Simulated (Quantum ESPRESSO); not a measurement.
# Monolayer T-PtSe2: surface electronic structure, part 6 of 12

Wanted: the bands by layer, the work function or ionisation potential, and valence spectra of monolayer T-PtSe2.

From the literature, measured:
- Band energy, conduction band minimum above the Fermi level, 1 ML: 0.24 eV (scanning tunnelling spectroscopy; MBE-grown monolayer islands on bilayer graphene; relative to Fermi level, set by substrate work function and charge transfer from graphene; average over islands). “Atomic-layer controlled THz Spintronic emission from Epitaxially grown Two dimensional PtSe2/ferromagnet heterostructures”, 2023, arxiv:2305.06895.
- Core-level shift, Se 3d shift between 1H and 1T PtSe2 (magnitude; sign not stated in text): 0.4 eV (in-situ synchrotron XPS; 1T monolayer on Pt(111) annealed at 400 C to the 1H/1T pattern; Mixed 1H/1T film with Se loss on Pt(111); new peaks assigned to 1H by analogy with MoTe2; sign of shift not stated.). “Intrinsically patterned two-dimensional materials for selective adsorption of molecules and nanoclusters”, 2020, arxiv:2004.02433.
- Band energy, valence band maximum of the first layer, energy below the Fermi level: 1.47 eV (scanning tunnelling spectroscopy; MBE-grown first layer on HOPG; 77 K; Relative to the Fermi level, which depends on substrate and doping; not an intrinsic band energy). “Precise Layer-Dependent Electronic Structure of MBE-Grown PtSe2”, 2021, arxiv:2105.03334.

Quantum ESPRESSO 7.5; DFT, PBE, plane waves, ultrasoft GBRV pseudopotentials, scalar-relativistic (the session's first sound run).

So far, gap on the k-mesh (eV): step 5 (relaxation) 1.66; step 6 (self-consistent run) 1.40.

**8. Bands by layer**

The bands are solved at chosen points on the fixed potential, and their plane-wave coefficients give each state's share by layer.

File bands.in:

```
&control
  calculation = 'bands'
  prefix = 'pes'
  outdir = './tmp'
  pseudo_dir = './pp'
  verbosity = 'high'
/
&system
  ibrav = 0
  nat = 3
  ntyp = 2
  ecutwfc = 40.0
  ecutrho = 200.0
  occupations = 'smearing'
  nbnd = 22
  smearing = 'fd'
  degauss = 0.00147
/
&electrons
  conv_thr = 3e-09
  mixing_beta = 0.3
  electron_maxstep = 120
  mixing_mode = 'local-TF'
  diago_full_acc = .true.
/
ATOMIC_SPECIES
Se 78.9710 se_pbe_v1.uspp.F.UPF
Pt 195.0840 pt_pbe_v1.4.uspp.F.UPF
CELL_PARAMETERS angstrom
 3.723999940 0.000000000 0.000000000
 -1.861999970 3.225077040 0.000000000
 0.000000000 0.000000000 17.531001550
ATOMIC_POSITIONS crystal
Se 0.333333330 0.666666670 0.574849780
Pt 0.000000000 0.000000000 0.500000000
Se 0.666666670 0.333333330 0.425150220
K_POINTS crystal
48
 0.33333333 0.33333333 0.00000000 1
 0.31666667 0.31666667 0.00000000 1
 0.30000000 0.30000000 0.00000000 1
 0.28333333 0.28333333 0.00000000 1
 0.26666667 0.26666667 0.00000000 1
 0.25000000 0.25000000 0.00000000 1
 ! [... 40 more points ...]
 0.36666667 0.26666667 0.00000000 1
 0.35000000 0.30000000 0.00000000 1
```

Run with:

```bash
$ OMP_NUM_THREADS=1 mpirun -n 8 pw.x -nk 8 -in bands.in > bands.out
```

Log:

```text
[banner, memory and clock lines left out]
Program PWSCF v.7.5 starts

          URL

     Atomic positions and unit cell read from directory:
     ./tmp/pes.save/

     Message from routine setup:
     using ibrav=0 with symmetry is DISCOURAGED, use correct ibrav instead

     G-vector sticks info

     bravais-lattice index     =            0
     lattice parameter (alat)  =       7.0373  a.u.
     unit-cell volume          =    1420.8659 (a.u.)^3
     number of atoms/cell      =            3
     number of atomic types    =            2
     number of electrons       =        28.00
     number of Kohn-Sham states=           22
     kinetic-energy cutoff     =      40.0000  Ry
     charge density cutoff     =     200.0000  Ry
     Exchange-correlation=  SLA  PW   PBX  PBC
                           (   1   4   3   4   0   0   0)

     celldm(1)=   7.037340  celldm(2)=   0.000000  celldm(3)=   0.000000
     celldm(4)=   0.000000  celldm(5)=   0.000000  celldm(6)=   0.000000

     crystal axes: (cart. coord. in units of alat)
               a(1) = (   1.000000   0.000000   0.000000 )
               a(2) = (  -0.500000   0.866025   0.000000 )
               a(3) = (   0.000000   0.000000   4.707573 )

     reciprocal axes: (cart. coord. in units 2 pi/alat)
               b(1) = (  1.000000  0.577351 -0.000000 )
               b(2) = (  0.000000  1.154701  0.000000 )
               b(3) = (  0.000000 -0.000000  0.212424 )

     PseudoPot. # 1 for Se read from file:
     ./pp/se_pbe_v1.uspp.F.UPF
     Pseudo is Ultrasoft + core correction, Zval =  6.0
     Generated by new atomic code, or converted to UPF format
     Using radial grid of  877 points,  6 beta functions with:
                l(1) =   0
                l(2) =   0
                l(3) =   1
                l(4) =   1
                l(5) =   2
                l(6) =   2
     Q(r) pseudized with  8 coefficients,  rinner =    1.300   1.300   1.300
                                                       1.300   1.300

     PseudoPot. # 2 for Pt read from file:
     ./pp/pt_pbe_v1.4.uspp.F.UPF
     Pseudo is Ultrasoft + core correction, Zval = 16.0
     Generated by new atomic code, or converted to UPF format
     Using radial grid of  985 points,  6 beta functions with:
                l(1) =   0
                l(2) =   0
                l(3) =   1
                l(4) =   1
                l(5) =   2
                l(6) =   2
     Q(r) pseudized with  8 coefficients,  rinner =    1.300   1.300   1.300
                                                       1.300   1.300

     atomic species   valence    mass     pseudopotential
     Se                6.00    78.97100     Se( 1.00)
     Pt               16.00   195.08400     Pt( 1.00)

     12 Sym. Ops., with inversion, found

                                    s                        frac. trans.

      isym =  1     identity

 cryst.   s( 1) = (     1          0          0      )
                  (     0          1          0      )
                  (     0          0          1      )

 cart.    s( 1) = (  1.0000000 -0.0000000  0.0000000 )
                  (  0.0000000  1.0000000  0.0000000 )
                  (  0.0000000  0.0000000  1.0000000 )

      isym =  2     180 deg rotation - cart. axis [1,0,0]

 cryst.   s( 2) = (     1          0          0      )
                  (    -1         -1          0      )
                  (     0          0         -1      )

 cart.    s( 2) = (  1.0000000  0.0000000  0.0000000 )
                  (  0.0000000 -1.0000000  0.0000000 )
                  (  0.0000000  0.0000000 -1.0000000 )

      isym =  3     120 deg rotation - cryst. axis [0,0,1]

 cryst.   s( 3) = (     0          1          0      )
                  (    -1         -1          0      )
                  (     0          0          1      )

 cart.    s( 3) = ( -0.5000000 -0.8660258  0.0000000 )
                  (  0.8660250 -0.5000000  0.0000000 )
                  (  0.0000000  0.0000000  1.0000000 )

      isym =  4     120 deg rotation - cryst. axis [0,0,-1]

 cryst.   s( 4) = (    -1         -1          0      )
                  (     1          0          0      )
                  (     0          0          1      )

 cart.    s( 4) = ( -0.5000000  0.8660258  0.0000000 )
                  ( -0.8660250 -0.5000000  0.0000000 )
                  (  0.0000000  0.0000000  1.0000000 )

      isym =  5     180 deg rotation - cryst. axis [0,1,0]

 cryst.   s( 5) = (    -1         -1          0      )
[...]
cart.    s( 5) = ( -0.5000000 -0.8660258  0.0000000 )
[...]
isym =  6     180 deg rotation - cryst. axis [1,1,0]

 cryst.   s( 6) = (     0          1          0      )
[...]
cart.    s( 6) = ( -0.5000000  0.8660258  0.0000000 )
[...]
isym =  7     inversion

 cryst.   s( 7) = (    -1          0          0      )
[...]
cart.    s( 7) = ( -1.0000000  0.0000000  0.0000000 )
[...]
isym =  8     inv. 180 deg rotation - cart. axis [1,0,0]

 cryst.   s( 8) = (    -1          0          0      )
[...]
cart.    s( 8) = ( -1.0000000 -0.0000000  0.0000000 )
[...]
isym =  9     inv. 120 deg rotation - cryst. axis [0,0,1]

 cryst.   s( 9) = (     0         -1          0      )
[...]
cart.    s( 9) = (  0.5000000  0.8660258  0.0000000 )
[...]
isym = 10     inv. 120 deg rotation - cryst. axis [0,0,-1]

 cryst.   s(10) = (     1          1          0      )
[...]
cart.    s(10) = (  0.5000000 -0.8660258  0.0000000 )
[...]
isym = 11     inv. 180 deg rotation - cryst. axis [0,1,0]

 cryst.   s(11) = (     1          1          0      )
                  (     0         -1          0      )
                  (     0          0          1      )

 cart.    s(11) = (  0.5000000  0.8660258  0.0000000 )
                  (  0.8660250 -0.5000000  0.0000000 )
                  (  0.0000000  0.0000000  1.0000000 )

      isym = 12     inv. 180 deg rotation - cryst. axis [1,1,0]

 cryst.   s(12) = (     0         -1          0      )
                  (    -1          0          0      )
                  (     0          0          1      )

 cart.    s(12) = (  0.5000000 -0.8660258  0.0000000 )
                  ( -0.8660250 -0.5000000  0.0000000 )
                  (  0.0000000  0.0000000  1.0000000 )

   Cartesian axes

     site n.     atom                  positions (alat units)
         1        Se     tau(   1) = (  -0.0000000   0.5773500   2.7061473  )
[...]
k(   10) = (   0.1833333   0.3175428   0.0000000), wk =   0.0416667
        k(   11) = (   0.1666667   0.2886753   0.0000000), wk =   0.0416667
        k(   12) = (   0.1500000   0.2598077   0.0000000), wk =   0.0416667
        k(   13) = (   0.1333333   0.2309402   0.0000000), wk =   0.0416667
        k(   14) = (   0.1166667   0.2020727   0.0000000), wk =   0.0416667
        k(   15) = (   0.1000000   0.1732052   0.0000000), wk =   0.0416667
        k(   16) = (   0.0833333   0.1443376   0.0000000), wk =   0.0416667
[...]
cryst. coord.
[...]
k(   41) = (   0.4666667   0.0666667   0.0000000), wk =   0.0416667
        k(   42) = (   0.4500000   0.1000000   0.0000000), wk =   0.0416667
        k(   43) = (   0.4333333   0.1333333   0.0000000), wk =   0.0416667
        k(   44) = (   0.4166667   0.1666667   0.0000000), wk =   0.0416667
        k(   45) = (   0.4000000   0.2000000   0.0000000), wk =   0.0416667
        k(   46) = (   0.3833333   0.2333333   0.0000000), wk =   0.0416667
        k(   47) = (   0.3666667   0.2666667   0.0000000), wk =   0.0416667
        k(   48) = (   0.3500000   0.3000000   0.0000000), wk =   0.0416667

     Dense  grid:    67793 G-vectors     FFT dimensions: (  32,  32, 150)

     Smooth grid:    48499 G-vectors     FFT dimensions: (  30,  30, 135)

     Dynamical RAM for                 wfc:       2.04 MB

     Dynamical RAM for     wfc (w. buffer):       2.04 MB

     Dynamical RAM for           str. fact:       2.07 MB

     Dynamical RAM for           local pot:       0.00 MB

     Dynamical RAM for          nlocal pot:       5.00 MB

     Dynamical RAM for                qrad:       2.27 MB

     Dynamical RAM for          rho,v,vnew:       6.62 MB

     Dynamical RAM for           G-vectors:       4.25 MB

     Dynamical RAM for          h,s,v(r/c):       0.09 MB

     Dynamical RAM for          <psi|beta>:       0.02 MB

     Dynamical RAM for                 psi:       4.08 MB

     Dynamical RAM for                hpsi:       4.08 MB

     Dynamical RAM for                spsi:       4.08 MB

     Dynamical RAM for      wfcinit/wfcrot:       4.09 MB

     Dynamical RAM for           addusdens:      25.21 MB

     The potential is recalculated from file :
     ./tmp/pes.save/charge-density

     negative rho (up, down):  1.755E-01 0.000E+00
     Starting wfcs are   20 randomized atomic wfcs +    2 random wfcs

     Band Structure Calculation
     Davidson diagonalization with overlap

     Computing kpt #:     1  of     6 on this pool

     Computing kpt #:     2  of     6 on this pool

     Computing kpt #:     3  of     6 on this pool

     Computing kpt #:     4  of     6 on this pool

     Computing kpt #:     5  of     6 on this pool

     Computing kpt #:     6  of     6 on this pool
     c_bands:  1 eigenvalues not converged

     ethr =  1.07E-11,  avg # of iterations = 78.0

     End of band structure calculation

          k = 0.3333 0.5774 0.0000 (  6111 PWs)   bands (ev):

   -53.8775 -53.8775 -53.8076 -13.4848 -13.4848  -6.3817  -5.9914  -5.9914
    -4.5625  -4.5625  -3.6453  -3.3691  -2.0953  -2.0953   0.6721   0.6721
     4.9720   7.0239   7.0239   7.6520   7.8247   8.3180

          k = 0.3167 0.5485 0.0000 (  6111 PWs)   bands (ev):

   -53.8780 -53.8769 -53.8076 -13.4965 -13.4810  -6.4283  -5.9802  -5.9337
    -4.5901  -4.5541  -3.6306  -3.3615  -2.1843  -2.0083   0.5888   0.7708
     4.9637   6.7858   7.1738   7.7512   7.7581   8.1292

          k = 0.3000 0.5196 0.0000 (  6109 PWs)   bands (ev):

   -53.8784 -53.8762 -53.8076 -13.5267 -13.4763  -6.4995  -5.9650  -5.8153
    -4.6381  -4.5648  -3.5841  -3.3298  -2.2897  -1.9054   0.5183   0.8788
     4.9487   6.4873   7.3032   7.5458   7.8994   8.0208

          k = 0.2833 0.4907 0.0000 (  6105 PWs)   bands (ev):

   -53.8787 -53.8756 -53.8076 -13.5770 -13.4704  -6.5430  -5.9499  -5.6949
    -4.6998  -4.5936  -3.5092  -3.2649  -2.3985  -1.7927   0.4629   0.9793
     4.9366   6.2050   7.1340   7.5334   7.9402   7.9717

          k = 0.2667 0.4619 0.0000 (  6093 PWs)   bands (ev):

   -53.8788 -53.8750 -53.8077 -13.6474 -13.4634  -6.5457  -5.9398  -5.5947
    -4.7634  -4.6346  -3.4202  -3.1646  -2.4897  -1.6763   0.4243   1.0567
     4.9327   5.9593   6.7989   7.5669   7.8599   7.9144

          k = 0.2500 0.4330 0.0000 (  6077 PWs)   bands (ev):

   -53.8787 -53.8744 -53.8078 -13.7366 -13.4553  -6.5063  -5.9402  -5.5261
    -4.8153  -4.6809  -3.3446  -3.0303  -2.5315  -1.5619   0.4035   1.0979
     4.9393   5.7565   6.4603   7.3595   7.6714   7.9304

          k = 0.2333 0.4041 0.0000 (  6087 PWs)   bands (ev):

   -53.8785 -53.8738 -53.8079 -13.8422 -13.4463  -6.4290  -5.9551  -5.4939
    -4.8445  -4.7278  -3.3122  -2.8656  -2.4914  -1.4546   0.4019   1.0945
     4.9575   5.5946   6.1346   7.0754   7.3964   7.8577

          k = 0.2167 0.3753 0.0000 (  6077 PWs)   bands (ev):

   -53.8781 -53.8732 -53.8080 -13.9606 -13.4365  -6.3219  -5.9849  -5.4956
    -4.8449  -4.7733  -3.3231  -2.6745  -2.3694  -1.3588   0.4217   1.0451
     4.9874   5.4627   5.8272   6.7852   7.1572   7.8254

          k = 0.2000 0.3464 0.0000 (  6083 PWs)   bands (ev):

[...]
5.0266   5.3447   5.5430   6.5030   6.9635   7.8391

          k = 0.1833 0.3175 0.0000 (  6075 PWs)   bands (ev):

[...]
5.0555   5.2249   5.3031   6.2332   6.8140   7.6049

          k = 0.1667 0.2887 0.0000 (  6063 PWs)   bands (ev):

[...]
4.9484   5.0952   5.2325   5.9782   6.6959   7.2738

          k = 0.1500 0.2598 0.0000 (  6059 PWs)   bands (ev):

[...]
4.7361   4.9561   5.2948   5.7436   6.5773   6.9806

          k = 0.1333 0.2309 0.0000 (  6059 PWs)   bands (ev):

[...]
4.5228   4.8133   5.3395   5.5731   6.3964   6.7754

          k = 0.1167 0.2021 0.0000 (  6043 PWs)   bands (ev):

[...]
4.3198   4.6735   5.2105   5.6058   6.1356   6.6653

          k = 0.1000 0.1732 0.0000 (  6033 PWs)   bands (ev):

[...]
4.1267   4.5425   5.0145   5.7236   5.8439   6.5936

          k = 0.0833 0.1443 0.0000 (  6019 PWs)   bands (ev):

[...]
3.9417   4.4243   4.8239   5.5456   5.8340   6.5329

[...]
k = 0.4667 0.3464 0.0000 (  6092 PWs)   bands (ev):

[...]
3.7260   5.3272   6.6046   7.0664   7.4435   7.5074

          k = 0.4500 0.3753 0.0000 (  6077 PWs)   bands (ev):

[...]
3.8970   5.5924   6.7382   7.1075   7.3523   7.5843

          k = 0.4333 0.4041 0.0000 (  6077 PWs)   bands (ev):

[...]
4.1135   5.8808   6.9351   7.1029   7.2806   7.6999

          k = 0.4167 0.4330 0.0000 (  6081 PWs)   bands (ev):

[...]
4.3515   6.1552   6.9821   7.1856   7.3391   7.8668

          k = 0.4000 0.4619 0.0000 (  6097 PWs)   bands (ev):

   -53.8796 -53.8747 -53.8076 -13.5615 -13.4917  -6.8231  -5.9531  -5.2834
    -4.6323  -4.5891  -3.5202  -3.3932  -2.2918  -2.0266   0.6780   1.0406
     4.5811   6.4041   6.8630   7.4471   7.4520   8.1020

          k = 0.3833 0.4907 0.0000 (  6109 PWs)   bands (ev):

   -53.8791 -53.8754 -53.8076 -13.5311 -13.4909  -6.6957  -5.9770  -5.4975
    -4.6209  -4.5940  -3.5632  -3.3766  -2.2524  -1.9943   0.5934   0.9538
     4.7701   6.6337   6.8008   7.5706   7.6959   8.2981

          k = 0.3667 0.5196 0.0000 (  6115 PWs)   bands (ev):

   -53.8786 -53.8761 -53.8076 -13.5057 -13.4895  -6.5621  -5.9912  -5.7200
    -4.6096  -4.5677  -3.6030  -3.3671  -2.2129  -1.9965   0.5692   0.8598
     4.8957   6.8136   6.8474   7.6909   7.9100   8.1552

          k = 0.3500 0.5485 0.0000 (  6115 PWs)   bands (ev):

   -53.8781 -53.8768 -53.8076 -13.4890 -13.4876  -6.4398  -5.9957  -5.9058
    -4.5847  -4.5560  -3.6332  -3.3666  -2.1630  -2.0311   0.5996   0.7641
     4.9568   6.8954   7.0203   7.7849   7.8050   8.1278

     XML data file, pseudopotentials, collected wavefunctions

                                        0.00s GPU  (     628 calls)
```

The job ended after 23 s (8 MPI ranks of Arm Neoverse V2, shared host; 3.1 min of CPU time).

A(k,E), total over k along the path and E. Zero: valence-band maximum.

Ten even steps from '0' (0.05 eV⁻¹) to '9' (3.48 eV⁻¹), each cell a mean:
```
000000002444554431232111121000
000000000123332100001222200000
000000000001110000000000000000
000000000001210000000000000000
000000000246664322222333310000
123332123331113222223444454321
653334653200000221232100012456
111111111000000012200000000011
000000001111111111000000000000
000122346766666764210000000000
123322575555555557753100001111
653235411113331111355532356666
123552111232223311124467642211
556543333211111133334699866555
432111111345655322234433453334
654332356532223453322222235566
334566531100000123444456665433
234555543211111234555543333432
765457778898889987653222223357
333321111223332221123210112333
000000000000000000000233332100
000000000000000000000000000000
```
Columns: k along the path (Å⁻¹) from 0 to 2.66; rows upwards: E (eV) from -6.85 to 5.32.

A(k,E), top over k along the path and E. Zero: valence-band maximum.

Values in eV⁻¹, 12 rows by 16 columns, each cell a mean:
```
0.012 0.012 0.020 0.035 0.146 0.319 0.369 0.356 0.243 0.105 0.136 0.137 0.136 0.126 0.034 0.012
0.008 0.008 0.011 0.014 0.021 0.046 0.099 0.069 0.030 0.020 0.021 0.029 0.033 0.020 0.010 0.008
0.024 0.040 0.038 0.025 0.053 0.114 0.143 0.134 0.083 0.074 0.082 0.115 0.150 0.119 0.047 0.024
0.188 0.161 0.160 0.167 0.124 0.060 0.022 0.036 0.088 0.095 0.119 0.091 0.054 0.089 0.163 0.189
0.026 0.031 0.038 0.046 0.051 0.043 0.039 0.041 0.051 0.061 0.029 0.014 0.011 0.013 0.019 0.025
0.049 0.085 0.117 0.209 0.292 0.289 0.262 0.277 0.295 0.259 0.148 0.045 0.019 0.024 0.040 0.045
0.132 0.124 0.153 0.092 0.041 0.089 0.137 0.116 0.056 0.052 0.126 0.170 0.186 0.192 0.162 0.137
0.095 0.083 0.044 0.039 0.049 0.033 0.020 0.024 0.047 0.052 0.064 0.114 0.112 0.084 0.079 0.093
0.161 0.133 0.093 0.062 0.039 0.019 0.012 0.014 0.028 0.039 0.059 0.084 0.094 0.125 0.156 0.163
0.062 0.082 0.102 0.116 0.097 0.053 0.035 0.042 0.076 0.115 0.113 0.098 0.095 0.085 0.073 0.062
0.061 0.056 0.063 0.061 0.070 0.099 0.108 0.105 0.084 0.064 0.060 0.038 0.021 0.026 0.045 0.060
0.007 0.008 0.007 0.007 0.007 0.007 0.008 0.008 0.007 0.007 0.008 0.020 0.032 0.028 0.013 0.007
```
Columns: k along the path (Å⁻¹) from 0 to 2.66; rows upwards: E (eV) from -6.85 to 5.32.

A(k,E), middle over k along the path and E. Zero: valence-band maximum.

Ten even steps from '0' (0.03 eV⁻¹) to '9' (3.01 eV⁻¹), each cell a mean:
```
000000000001110000111100111000
000000000001110000000111100000
000000000000000000000000000000
000000000001110000000000000000
000000000124443211111222210000
112221112221012211112333343211
432223432100000121122100002334
001111000000000012100000000000
000000000000000000000000000000
000012234554445543100000000000
122222454333333345542000001111
542234310012221001244421234455
112442101222122211013455532111
445543333211111123334689976544
432111112356665422234433443334
544322356532223554322221134455
223555531100000123333345555322
234444432111111123555543322432
764456677888888876653222223357
233321111222322211123210012332
000000000000000000000223322100
000000000000000000000000000000
```
Columns: k along the path (Å⁻¹) from 0 to 2.66; rows upwards: E (eV) from -6.85 to 5.32.

(Continued in part 7 of 12.)

[Logs are printed without paths, hosts, clocks, repeated set-up lines and the standing remarks that a program may print on its own settings, such as how far it seeks lower states.]

[Hosts, paths, dates, database ids (printed as entryN), source tags and the programs' standing remarks are cut or masked in the printed files.]

[Maps of the electrostatic potential energy from the unnamed code leave out the sawtooth potential of an applied field or a dipole correction, so their vacuum need not be flat; work functions include it.]
